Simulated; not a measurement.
# Bands by layer and vacuum level of monolayer CuTe, part 3 of 3

Wanted: the bands by layer, the work function or ionisation potential, and valence spectra of monolayer CuTe.

DFT, PBEsol, plane-wave PAW, default files, scalar-relativistic (the session's first sound run).

So far, work function, upper face (eV): step 2 (relaxation) 4.35; step 3 (layer-resolved bands, DOS and potential) 4.11.

## Step 4: With spin–orbit coupling

This step: DFT, PBEsol, plane-wave PAW, default files, with spin-orbit coupling.

Spin–orbit coupling splits and shifts levels of heavy atoms, so the bands are solved again with spinors.

input.yaml

```yaml
crystal:
  lattice:
    - [3.0882538983, 0.0, 0.0]
    - [0.0, 3.8831530192, 0.0]
    - [0.0, 0.0, 18.8772744]
  atoms:
    - { symbol: Te, position: [0.5, 0.5, 0.6036831333] }
    - { symbol: Cu, position: [0.5, 0.0, 0.5150602453] }
    - { symbol: Cu, position: [0.0, 0.5, 0.4849397547] }
    - { symbol: Te, position: [0.0, 0.0, 0.3963168667] }
kpoints:
  mp_grid: { grid: [8, 8, 1] }
  band_path:
    path:
      - [0.5, 0.0, 0.0]
      - [0.0, 0.0, 0.0]
      - [0.0, 0.5, 0.0]
      - [0.5, 0.5, 0.0]
      - [0.5, 0.0, 0.0]
    npoints: 15
scf:
  occupations: { method: fermi_dirac, width: 0.02 }
  n_extra_bands: 16
hamiltonian:
  xc: pbesol
  pseudopotentials: { kind: paw_fr }
output:
  forces: true
  write_potential: true
  volumetric_format: []
  fatbands: true
magnetization:
  noncollinear: true
  spin_orbit: true
```

Started as:

```console
$ dft run input.yaml --threads 4 --pin off --max-ram 12288MiB --backend cpu --events-out ev --progress --plain --runs-dir out
```

Numbers of over 12 decimals in the logs are rounded to 6 here.

Output:

```text
[...]
non-collinear run that drives no moment, with spin-orbit: no starting moment large enough to seed its density (crystal.atoms[].spin), no starting occupations that ask for one, no magnetisation constraint and no magnetic field, so the semilocal B_xc is pinned to zero
Crystal: 4 atoms, lattice volume = 226.379 Å³
Basis set: ecut = 420 eV, 4441 PW (Γ), exchange–correlation on 48×54×256 points (8 copies of the dense FFT grid, shifted against one another)
Bands: 86, of which v1, the nominal top of the filled ones, is band 70 counted from 1 (69 counted from 0)
Symmetry: 8 space group operations + 8 with time reversal
[...]
k-points: 25 of 64
Projection manifold: j_resolved (fully-relativistic pseudo-atomic orbitals)
[...]
SCF iter   1: F=—  HF=-26988.705973 eV  |F-HF|=—  |Δ(HF+E_count)|=         —  Δρ=9.47e-2  dr2=1.40e1  dr2_m=0.00e0 (ungated)  ethr=3.10e-3  |M|=0.00e0 ∫|m|=0.00e0 μB  |m|>n=0.0e0 m-floor=0.0e0 τ_xc=0.0e0  β_m=1.00  ⟨swp⟩=11.4  Hψ=6477  notcnv=0  defer=76
[...]
spin=Noncollinear: LDOS preconditioning applied to the charge; magnetization (m_x, m_y, m_z) channels mix plain (no charge-response kernel on spin).
SCF iter   2: F=—  HF=-26993.320945 eV  |F-HF|=—  |Δ(HF+E_count)|=    4.61e0  Δρ=1.11e-1  dr2=1.97e1  dr2_m=0.00e0 (ungated)  ethr=3.10e-3  |M|=0.00e0 ∫|m|=0.00e0 μB  |m|>n=0.0e0 m-floor=0.0e0 τ_xc=0.0e0  β_m=0.25  ⟨swp⟩=3.9  Hψ=2718  notcnv=0  defer=230
[...]
spin=Noncollinear: Resta preconditioning applied to the charge; magnetization (m_x, m_y, m_z) channels mix plain (no charge-response kernel on spin).
SCF iter   3: F=—  HF=-26987.734218 eV  |F-HF|=—  |Δ(HF+E_count)|=    5.59e0  Δρ=4.56e-2  dr2=2.85e0  dr2_m=0.00e0 (ungated)  ethr=3.10e-3  |M|=0.00e0 ∫|m|=0.00e0 μB  |m|>n=0.0e0 m-floor=0.0e0 τ_xc=0.0e0  β_m=0.35  ⟨swp⟩=3.0  Hψ=2277  notcnv=0  defer=236
[...]
SCF iter  10: F=-26986.731164 eV  HF=-26986.731164 eV  |F-HF|=8.47e-8  |Δ(HF+E_count)|=   2.86e-6  Δρ=3.61e-6  dr2=7.84e-8  dr2_m=0.00e0 (ungated)  ethr=1.43e-10  |M|=0.00e0 ∫|m|=0.00e0 μB  |m|>n=0.0e0 m-floor=0.0e0 τ_xc=0.0e0  ⟨swp⟩=19.7  Hψ=9766  notcnv=0
SCF 1 converged in 10 iterations: F = -26986.731164 eV  dr2 = 7.84e-8
[...]
WARN: The input density's exchange-correlation potential varies sharply where the density is thin. Do not read a vacuum level from v_tot or v_xc, or from such a field of the output density. On a cell that repeats whose density bears no net charge and no dipole along the vacuum's axis use v_es (v_loc + v_h of the components); under efield.dipole_correction with no amplitude use v_es + v_field, which holds any external [...]
SCF converged after 10 iterations
Magnetization: |M| = 0.0000 μB,  M = (+0.0000, +0.0000, +0.0000) μB
Absolute magnetization: 0.0000 μB (∫|m|)
  site 0: m = (+0.0000, +0.0000, +0.0000) μB, |m| = 0.0000 μB  (R = 1.06 Å)
  site 1: m = (+0.0000, +0.0000, +0.0000) μB, |m| = 0.0000 μB  (R = 1.05 Å)
  site 2: m = (+0.0000, +0.0000, +0.0000) μB, |m| = 0.0000 μB  (R = 1.05 Å)
  site 3: m = (+0.0000, +0.0000, +0.0000) μB, |m| = 0.0000 μB  (R = 1.06 Å)
Free energy (F): -26986.731164 eV
[...]
Internal energy: -26986.729228 eV  (E = F + TS)
E sigma→0 (E₀):  -26986.730196 eV
Entropy (-TS):   -0.001936 eV (-0.484 meV/atom)
Fermi energy:    1.963497 eV
[...]
--- Forces (eV/Å), atoms counted from 1 ---
  atom   1  Te     0.00000000     0.00000000     0.17325283
  atom   2  Cu     0.00000000     0.00000000    -0.04001935
  atom   3  Cu     0.00000000     0.00000000     0.04001935
  atom   4  Te     0.00000000     0.00000000    -0.17325283
  max |Σ_I F_I| component: 0.00e0 eV/Å
--- Band table (eV; the first three rows and the last of 25) ---
  k-point 0: bands = [... 66 lower, 1.8412, 1.8412, 3.6369, 3.6369, 4.0077, 4.0077, 4.7275, 4.7275, ... 12 higher]
  k-point 1: bands = [... 66 lower, 1.1049, 1.1049, 3.9201, 3.9201, 4.2557, 4.2557, 5.0739, 5.0739, ... 12 higher]
  k-point 2: bands = [... 66 lower, 0.2554, 0.2554, 3.9921, 3.9921, 4.3712, 4.3712, 4.6709, 4.6709, ... 12 higher]
  k-point 24: bands = [... 66 lower, -0.1386, -0.1386, 0.1895, 0.1895, 0.1895, 0.1895, 4.5690, 4.5690, ... 12 higher]
```

The job ended after 61 s (4 threads of Intel Xeon Gold 6455B (Sapphire Rapids), shared host; peak memory 2 GiB; 4 min of CPU time).

This step gave:

- free energy: -26986.7312 eV
- energy at zero smearing: -26986.7302 eV
- smearing term TS: 0.001936 eV
- Fermi energy: 1.963 eV
- work function, upper face: 4.125 eV
- work function, lower face: 4.125 eV

Electronic bands along the path, in eV, zero at the Fermi level; # counts the bands kept:

```csv
point,#19,#20,#21,#22,#23,#24,#25,#26
X,-1.38,-1.38,-1.38,-1.38,0.67,0.67,0.67,0.67
0.53 of the way,-1.63,-1.63,-0.94,-0.94,-0.85,-0.85,0.35,0.35
Γ,-2.01,-2.01,-0.12,-0.12,1.67,1.67,2.04,2.04
0.53 of the way,-2.24,-2.24,-1.78,-1.78,1.96,1.96,2.42,2.42
Y,-2.29,-2.29,-2.29,-2.29,2.01,2.01,2.01,2.01
0.53 of the way,-2.01,-2.01,-1.89,-1.89,-1.13,-1.13,-1.08,-1.08
S,-2.10,-2.10,-2.10,-2.10,-1.77,-1.77,-1.77,-1.77
0.47 of the way,-1.66,-1.66,-1.55,-1.55,-1.07,-1.07,-1.02,-1.02
X,-1.38,-1.38,-1.38,-1.38,0.67,0.67,0.67,0.67
```

Side by side:

```csv
quantity,this run,base run,difference
"work function, upper face (eV)",4.1252,4.1147,0.0105
"work function, lower face (eV)",4.1252,4.1147,0.0105
```

Of the bands kept, 4 cross the Fermi level on this path (spinor bands, one electron each).

## Step 5: A slab without images along the normal

This step: DFT, PBEsol, plane-wave PAW, default files, scalar-relativistic.

Cutting the Coulomb interaction along the normal removes the images by another route.

input.yaml

```yaml
crystal:
  lattice:
    - [3.0882538983, 0.0, 0.0]
    - [0.0, 3.8831530192, 0.0]
    - [0.0, 0.0, 18.8772744]
  atoms:
    - { symbol: Te, position: [0.5, 0.5, 0.6036831333] }
    - { symbol: Cu, position: [0.5, 0.0, 0.5150602453] }
    - { symbol: Cu, position: [0.0, 0.5, 0.4849397547] }
    - { symbol: Te, position: [0.0, 0.0, 0.3963168667] }
  periodic: [true, true, false]
kpoints:
  mp_grid: { grid: [8, 8, 1] }
scf:
  occupations: { method: fermi_dirac, width: 0.02 }
  n_extra_bands: 8
hamiltonian:
  xc: pbesol
  pseudopotentials: { kind: paw }
output:
  forces: true
  write_potential: true
  volumetric_format: []
  dos:
    projected: true
    de: 0.05
    e_range: [-30, 12]
    method: { smearing: { sigma: 0.12, scheme: gaussian } }
```

Output:

```text
Warning: crystal.periodic: the lattice vector that does not repeat stood 0.000° off the slab's normal, 18.877 Å along it as the deck builds it. The run solves the slab on a vector along the normal, 31.629 Å long, with every atom where it was (on the deck's vector they left 14.96 Å outside them, and the widest stretch free of ions among them is 1.67 Å). A fractional position that the run reports is one of the run's ce [...]
crystal.periodic: the lattice vector that does not repeat stood 0.000° off the slab's normal, 18.877 Å along it as the deck builds it. The run solves the slab on a vector along the normal, 31.629 Å long, with every atom where it was (on the deck's vector they left 14.96 Å outside them, and the widest stretch free of ions among them is 1.67 Å). A fractional position that the run reports is one of the run's cell, which [...]
[...]
Crystal: 4 atoms, lattice volume = 379.300 Å³
Basis set: ecut = 420 eV, 7435 PW (Γ), exchange–correlation on 48×54×432 points (8 copies of the dense FFT grid, shifted against one another)
Bands: 43, of which v1, the nominal top of the filled ones, is band 35 counted from 1 (34 counted from 0)
Symmetry: 8 space group operations
[...]
k-points: 25 of 64
[...]
SCF iter   1: F=—  HF=-26980.736754 eV  |F-HF|=—  |Δ(HF+E_count)|=         —  Δρ=5.26e-3  dr2=1.01e-1  ethr=1.77e-3  ⟨swp⟩=16.1  Hψ=7332  notcnv=0  defer=3
[...]
SCF iter   8: F=-26980.718130 eV  HF=-26980.718130 eV  |F-HF|=1.47e-7  |Δ(HF+E_count)|=   8.97e-7  Δρ=4.89e-6  dr2=6.27e-8  ethr=1.43e-10  ⟨swp⟩=26.3  Hψ=12729  notcnv=0
SCF 1 converged in 8 iterations: F = -26980.718130 eV  dr2 = 6.27e-8
[...]
SCF converged after 8 iterations
Free energy (F): -26980.718130 eV
[...]
Internal energy: -26980.715311 eV  (E = F + TS)
E sigma→0 (E₀):  -26980.716721 eV
Entropy (-TS):   -0.002819 eV (-0.705 meV/atom)
Fermi energy:    -4.114811 eV
[...]
--- Forces (eV/Å), atoms counted from 1 ---
  atom   1  Te     0.00000000     0.00000000     0.14747858
  atom   2  Cu     0.00000000    -0.00000000    -0.03424512
  atom   3  Cu     0.00000000     0.00000000     0.03424512
  atom   4  Te     0.00000000    -0.00000000    -0.14747858
  max |Σ_I F_I| component: 0.00e0 eV/Å
--- Band table (eV; the first three rows and the last of 25) ---
  k-point 0: bands = [... 31 lower, -6.3592, -6.1462, -4.2383, -2.3799, -2.1437, -1.3723, -1.0447, -0.3579, ... 4 higher]
  k-point 1: bands = [... 31 lower, -6.2524, -6.2175, -4.9904, -2.0075, -1.9437, -1.0125, -0.9658, -0.4194, ... 4 higher]
  k-point 2: bands = [... 31 lower, -6.3883, -6.3848, -5.8496, -2.0204, -1.6688, -1.5143, -0.9407, 0.3144, ... 4 higher]
  k-point 24: bands = [... 31 lower, -6.6196, -6.2372, -6.2372, -5.9382, -5.9382, -1.5185, -1.5185, -1.1631, ... 4 higher]
  the weakly bound empty levels are not read free of the cell's end (no_gap_told)
```

Elapsed: 5.7 s, on 4 threads; peak memory 0.98 GiB; 21 s of CPU time.

Numbers from this step:

```
free energy               : -26980.7181 eV
energy at zero smearing   : -26980.7167 eV
smearing term TS          : 0.002819 eV
Fermi energy              : -4.115 eV
work function, upper face : 4.115 eV
work function, lower face : 4.115 eV
```

The DOS has structure finer than the step of the table below, so its rows give means over 0.5 eV, whole bins alone (the curve runs from -15.3 to 4.47 eV). Peaks (eV: height): total -3.83: 10.8, -3.23: 11.2, -2.62: 11.1, -1.62: 5.09; Cu 3d -3.83: 9.05, -3.23: 9.14, -2.62: 9.95; Te 5p -5.62: 1.90, -4.33: 2.32, -1.62: 2.43, -0.93: 2.46; Te 5s -12.62: 2.40, -11.82: 1.47, -11.03: 1.86; Cu 4s 1.98: 0.805, 2.38: 0.850, 2.77: 1.26, 3.38: 0.868.

* holds the states left over by the projection beside any projected weight of its own. Table of DOS by E, zero at the Fermi level; means over each step; values in states/eV/cell:

```csv
E (eV),total,Cu 3d,Te 5p,Te 5s,Cu 4s,Cu 4p*
-14.5,0,0,0,0,0,0
-14.0,0.00329,1.2e-5,3.3e-5,0.00202,0.00122,0
-13.5,0.472,0.00259,0.0122,0.296,0.160,1.3e-4
-13.0,1.09,0.0163,0.0363,0.833,0.197,8.1e-4
-12.5,2.05,0.0491,0.108,1.68,0.203,0.00173
-12.0,1.42,0.0463,0.129,1.15,0.0895,0.00293
-11.5,0.993,0.0357,0.0761,0.780,0.0981,0.00305
-11.0,1.53,0.0730,0.0799,1.30,0.0751,0.00665
-10.5,0.447,0.0244,0.00881,0.401,0.0102,0.00315
-10.0,0.00247,1.4e-4,4.1e-5,0.00226,5.4e-6,2.1e-5
-9.5,0,0,0,0,0,0
-9.0,0,0,0,0,0,0
-8.5,0,0,0,0,0,0
-8.0,0,0,0,0,0,0
-7.5,0,0,0,0,0,0
-7.0,0.0966,0.0117,0.0425,0.0181,0.0227,0.00155
-6.5,1.77,0.213,0.938,0.173,0.419,0.0250
-6.0,1.88,0.289,1.02,0.109,0.441,0.0245
-5.5,2.81,0.719,1.43,0.151,0.469,0.0418
-5.0,2.62,1.28,1.08,0.0671,0.156,0.0389
-4.5,5.45,3.09,2.01,0.118,0.158,0.0718
-4.0,7.75,6.06,1.36,0.126,0.110,0.0853
-3.5,9.56,7.79,1.45,0.115,0.0801,0.128
-3.0,9.07,8.04,0.841,0.0468,0.0503,0.0941
-2.5,7.18,6.19,0.825,0.0311,0.0588,0.0665
-2.0,4.11,2.33,1.52,0.0364,0.103,0.119
-1.5,3.74,1.62,1.83,0.0371,0.129,0.124
-1.0,2.91,0.974,1.74,0.0735,0.0363,0.0839
-0.5,0.797,0.235,0.511,0.0178,0.00548,0.0285
0.0,0.955,0.192,0.714,0.00992,0.00534,0.0336
0.5,0.744,0.0782,0.604,0.0155,0.00987,0.0363
1.0,0.815,0.0610,0.673,0.0373,0.00721,0.0368
1.5,0.968,0.0526,0.693,0.0477,0.0880,0.0863
2.0,1.93,0.0564,0.635,0.0588,0.615,0.564
2.5,2.87,0.101,0.933,0.0892,0.818,0.929
3.0,3.56,0.119,1.30,0.0640,0.953,1.12
3.5,1.72,0.0494,0.361,0.00986,0.546,0.750
4.0,1.55,0.0205,0.0989,0.00846,0.278,1.14
```

This run's widths, added to any smearing of the DOS itself: Gaussian 0.3 eV, Lorentzian 0.1 eV plus 0.08 an eV of depth. The intensity by binding energy, zero at the Fermi level; values in % of the maximum within 13 eV:

```csv
binding energy (eV),21.2 eV,100 eV,400 eV,1486.7 eV,5950 eV
-1,1.51,0.946,0.976,1.25,2.33
0,11.4,3.15,3.49,6.69,18.0
1,52.7,16.5,18.0,32.3,83.4
2,63.3,39.0,40.0,49.6,81.3
3,92.1,99.0,98.9,96.4,81.1
4,84.7,72.8,73.4,79.2,97.2
5,45.5,22.5,23.6,34.0,72.5
6,30.4,7.78,8.95,20.4,65.7
7,8.19,2.40,2.75,6.20,20.8
8,2.29,1.05,1.16,2.33,8.02
9,1.25,0.728,0.849,2.17,9.46
10,1.04,0.826,1.12,4.39,23.8
11,1.50,1.70,2.63,13.2,76.5
12,-,1.74,2.85,15.4,90.4
13,-,1.28,2.16,12.1,71.4
14,-,0.475,0.742,3.77,21.7
15,-,0.242,0.339,1.44,7.89
```

From the Fermi level. The planar mean, electrostatic potential by z:

```csv
z (Å),"planar mean, electrostatic potential (eV)"
0,4.11
1,4.11
2,4.11
3,4.11
4,4.11
5,4.06
6,3.24
7,-2.66
8,-3.60
9,-10.1
10,-8.30
11,-2.73
12,-2.93
13,3.49
14,4.08
15,4.11
16,4.11
17,4.11
18,4.11
19,4.11
20,4.11
21,4.11
22,4.11
23,4.11
24,4.11
25,4.11
26,4.11
27,4.11
28,4.11
29,4.11
30,4.11
31,4.11
```

Spectra as before, but with a recipe of its own (widths, and in some runs the light), which changes peak heights and what is resolved: Gaussian 0.3 eV, Lorentzian 0.1 eV plus 0.08 times the binding energy, unpolarised light, analyser at 90°, emission 30° from the normal, Fermi edge at 300 K; some photon energies differ too.

Side by side:

```csv
quantity,this run,base run,difference
"work function, upper face (eV)",4.1148,4.1147,1.0e-4
"work function, lower face (eV)",4.1148,4.1147,1.0e-4
```

The work function move by 0.00 eV at most against the base run, so this change doesn't matter for them.

## Step 6: Maps in the surface zone

Analysers record intensity over the zone at fixed energy, so the same weights are taken on a square grid of wave vectors.

Changes to input.yaml since step 5:

```diff
@@ -10,3 +10,2 @@
     - { symbol: Te, position: [0.0, 0.0, 0.3963168667] }
-  periodic: [true, true, false]
 kpoints:
@@ -23,6 +22,18 @@
   volumetric_format: []
-  dos:
-    projected: true
-    de: 0.05
-    e_range: [-30, 12]
-    method: { smearing: { sigma: 0.12, scheme: gaussian } }
+  eigenstates:
+    kpoints:
+      - [0.3929841, 0.2367416, 0.0]
+      - [0.4688611, 0.2367416, 0.0]
+      - [-0.4552619, 0.2367416, 0.0]
+      - [-0.379385, 0.2367416, 0.0]
+      - [-0.303508, 0.2367416, 0.0]
+      - [-0.227631, 0.2367416, 0.0]
+      # [... 73 more points ...]
+      - [-0.075877, 0.0, 0.0]
+      - [0.0, 0.0, 0.0]
+    e_range: [-3.0, 1.5]
+    unfold:
+      supercell_matrix: [[1, 0, 0], [0, 1, 0], [0, 0, 1]]
+      layers:
+        axis: 3
+        edges: [0.184422, 0.418473, 0.468216, 0.531784, 0.581527, 0.815578]
```

Output:

```text
[...]
Crystal: 4 atoms, lattice volume = 226.379 Å³
Basis set: ecut = 420 eV, 4441 PW (Γ), exchange–correlation on 48×54×256 points (8 copies of the dense FFT grid, shifted against one another)
Bands: 43, of which v1, the nominal top of the filled ones, is band 35 counted from 1 (34 counted from 0)
Symmetry: 8 space group operations
[...]
k-points: 25 of 64
[...]
SCF iter   1: F=—  HF=-26980.733749 eV  |F-HF|=—  |Δ(HF+E_count)|=         —  Δρ=6.36e-3  dr2=1.09e-1  ethr=1.77e-3  ⟨swp⟩=9.9  Hψ=5238  notcnv=0  defer=2
[...]
SCF iter   9: F=-26980.718153 eV  HF=-26980.718153 eV  |F-HF|=6.14e-9  |Δ(HF+E_count)|=   5.43e-8  Δρ=9.26e-7  dr2=1.83e-9  ethr=1.43e-10  ⟨swp⟩=19.1  Hψ=8510  notcnv=0
SCF 1 converged in 9 iterations: F = -26980.718153 eV  dr2 = 1.83e-9
[...]
SCF converged after 9 iterations
Free energy (F): -26980.718153 eV
[...]
Internal energy: -26980.715334 eV  (E = F + TS)
E sigma→0 (E₀):  -26980.716743 eV
Entropy (-TS):   -0.002819 eV (-0.705 meV/atom)
Fermi energy:    1.978514 eV
[...]
--- Forces (eV/Å), atoms counted from 1 ---
  atom   1  Te     0.00000000     0.00000000     0.14750080
  atom   2  Cu     0.00000000     0.00000000    -0.03422253
  atom   3  Cu     0.00000000     0.00000000     0.03422253
  atom   4  Te     0.00000000     0.00000000    -0.14750080
  max |Σ_I F_I| component: 1.26e-29 eV/Å
--- Band table (eV; the first three rows and the last of 25) ---
  k-point 0: bands = [... 31 lower, -0.2659, -0.0530, 1.8550, 3.7129, 3.9497, 4.7217, 5.0486, 5.6961, ... 4 higher]
  k-point 1: bands = [... 31 lower, -0.1591, -0.1242, 1.1030, 4.0858, 4.1487, 5.0809, 5.1312, 5.6895, ... 4 higher]
  k-point 2: bands = [... 31 lower, -0.2950, -0.2916, 0.2437, 4.0730, 4.4246, 4.5783, 5.1526, 6.3466, ... 4 higher]
  k-point 24: bands = [... 31 lower, -0.5263, -0.1438, -0.1438, 0.1551, 0.1551, 4.5748, 4.5748, 4.9302, ... 4 higher]
```

It took 7.7 s on 4 threads; peak memory 0.82 GiB; 29 s of CPU time.

This step gave:

- free energy: -26980.7182 eV
- Fermi energy: 1.979 eV

A(k, E = -0.30 eV), top over kx and ky. Zero: Fermi level; centre [0, 0, 0]; axes [1, 0, 0], [0, 1, 0].

Ten even steps from '_' (0.001 eV⁻¹) to '@' (0.876 eV⁻¹):
```
__________..__________..__________
__________..__________..__________
__________..__________..__________
__________..__________..__________
__________..__________..__________
__________..__________..__________
==--==--......______......--==--==
##____##..--##..__..##--..##____##
________::__@@..::..@@__::________
##____##..--##..__..##--..##____##
==--==--......______......--==--==
__________..__________..__________
__________..__________..__________
__________..__________..__________
__________..__________..__________
__________..__________..__________
__________..__________..__________
```
Columns: kx (Å⁻¹) from -1.24 to 1.24; rows upwards: ky (Å⁻¹) from -1.24 to 1.24.

A(k, E = -0.80 eV), top over kx and ky. Zero: Fermi level; centre [0, 0, 0]; axes [1, 0, 0], [0, 1, 0].

Ten even steps from '0' (0.002 eV⁻¹) to '9' (0.948 eV⁻¹):
```
88895200000259888
00000400000400000
00000700000700000
00000400000400000
00000900000900000
20121300000312102
63463200000236436
40035411211453004
40031700000713004
40035411211453004
63463200000236436
20121300000312102
00000900000900000
00000400000400000
00000700000700000
00000400000400000
88895200000259888
```
Columns: kx (Å⁻¹) from -1.24 to 1.24; rows upwards: ky (Å⁻¹) from -1.24 to 1.24.

Levels are drawn here with a half width of 0.1 eV, so heights of A(k,E) don't compare between steps with other widths.

In the map at -0.30 eV the intensity peaks 0.31 Å⁻¹ from the map's centre (the map runs past the first zone), and 12 % of the points pass 30 % of that peak; the grid step of 0.15 Å⁻¹ is coarse against sharp contours.

## Step 7: Results

```yaml
work_function: 4.11 eV
cu_3d_centre_of_the_filled_part_above_minus_10_ev_from_the_plotted_curve_layer_3: -3.26 eV
```

The Fermi level of monolayer CuTe lies 4.11 eV below the vacuum. At 21.2 eV the valence spectrum has its highest listed peak within 10.8 eV at 3.4 eV (Cu 3d). At 1486.7 eV the valence spectrum has its highest listed peak within 13 eV at 3.2 eV (Cu 3d). The shell named is the one with most of the intensity, cross sections included, not always the one with most states there. In the main run, from 1486.7 eV towards hard X-rays the Te 5s share grows by 24 points, as its cross section falls more slowly with photon energy than those of the shells it gains on. With spin-orbit coupling on, the work function stays within 0.02 eV. With Coulomb interaction cut along the normal, the work function stays within 0.02 eV. Small or evenly spaced maxima in the DOS and spectra can be ripples of the k-mesh.

[Logs are printed without paths, hosts, clocks, repeated set-up lines and the standing remarks that a program may print on its own settings, such as how far it seeks lower states.]

[Hosts, paths, dates, database ids (printed as entryN), source tags and the programs' standing remarks are cut or masked in the printed files.]

[Maps of the electrostatic potential energy from the program leave out the sawtooth potential of an applied field or a dipole correction, so their vacuum need not be flat; work functions include it.]
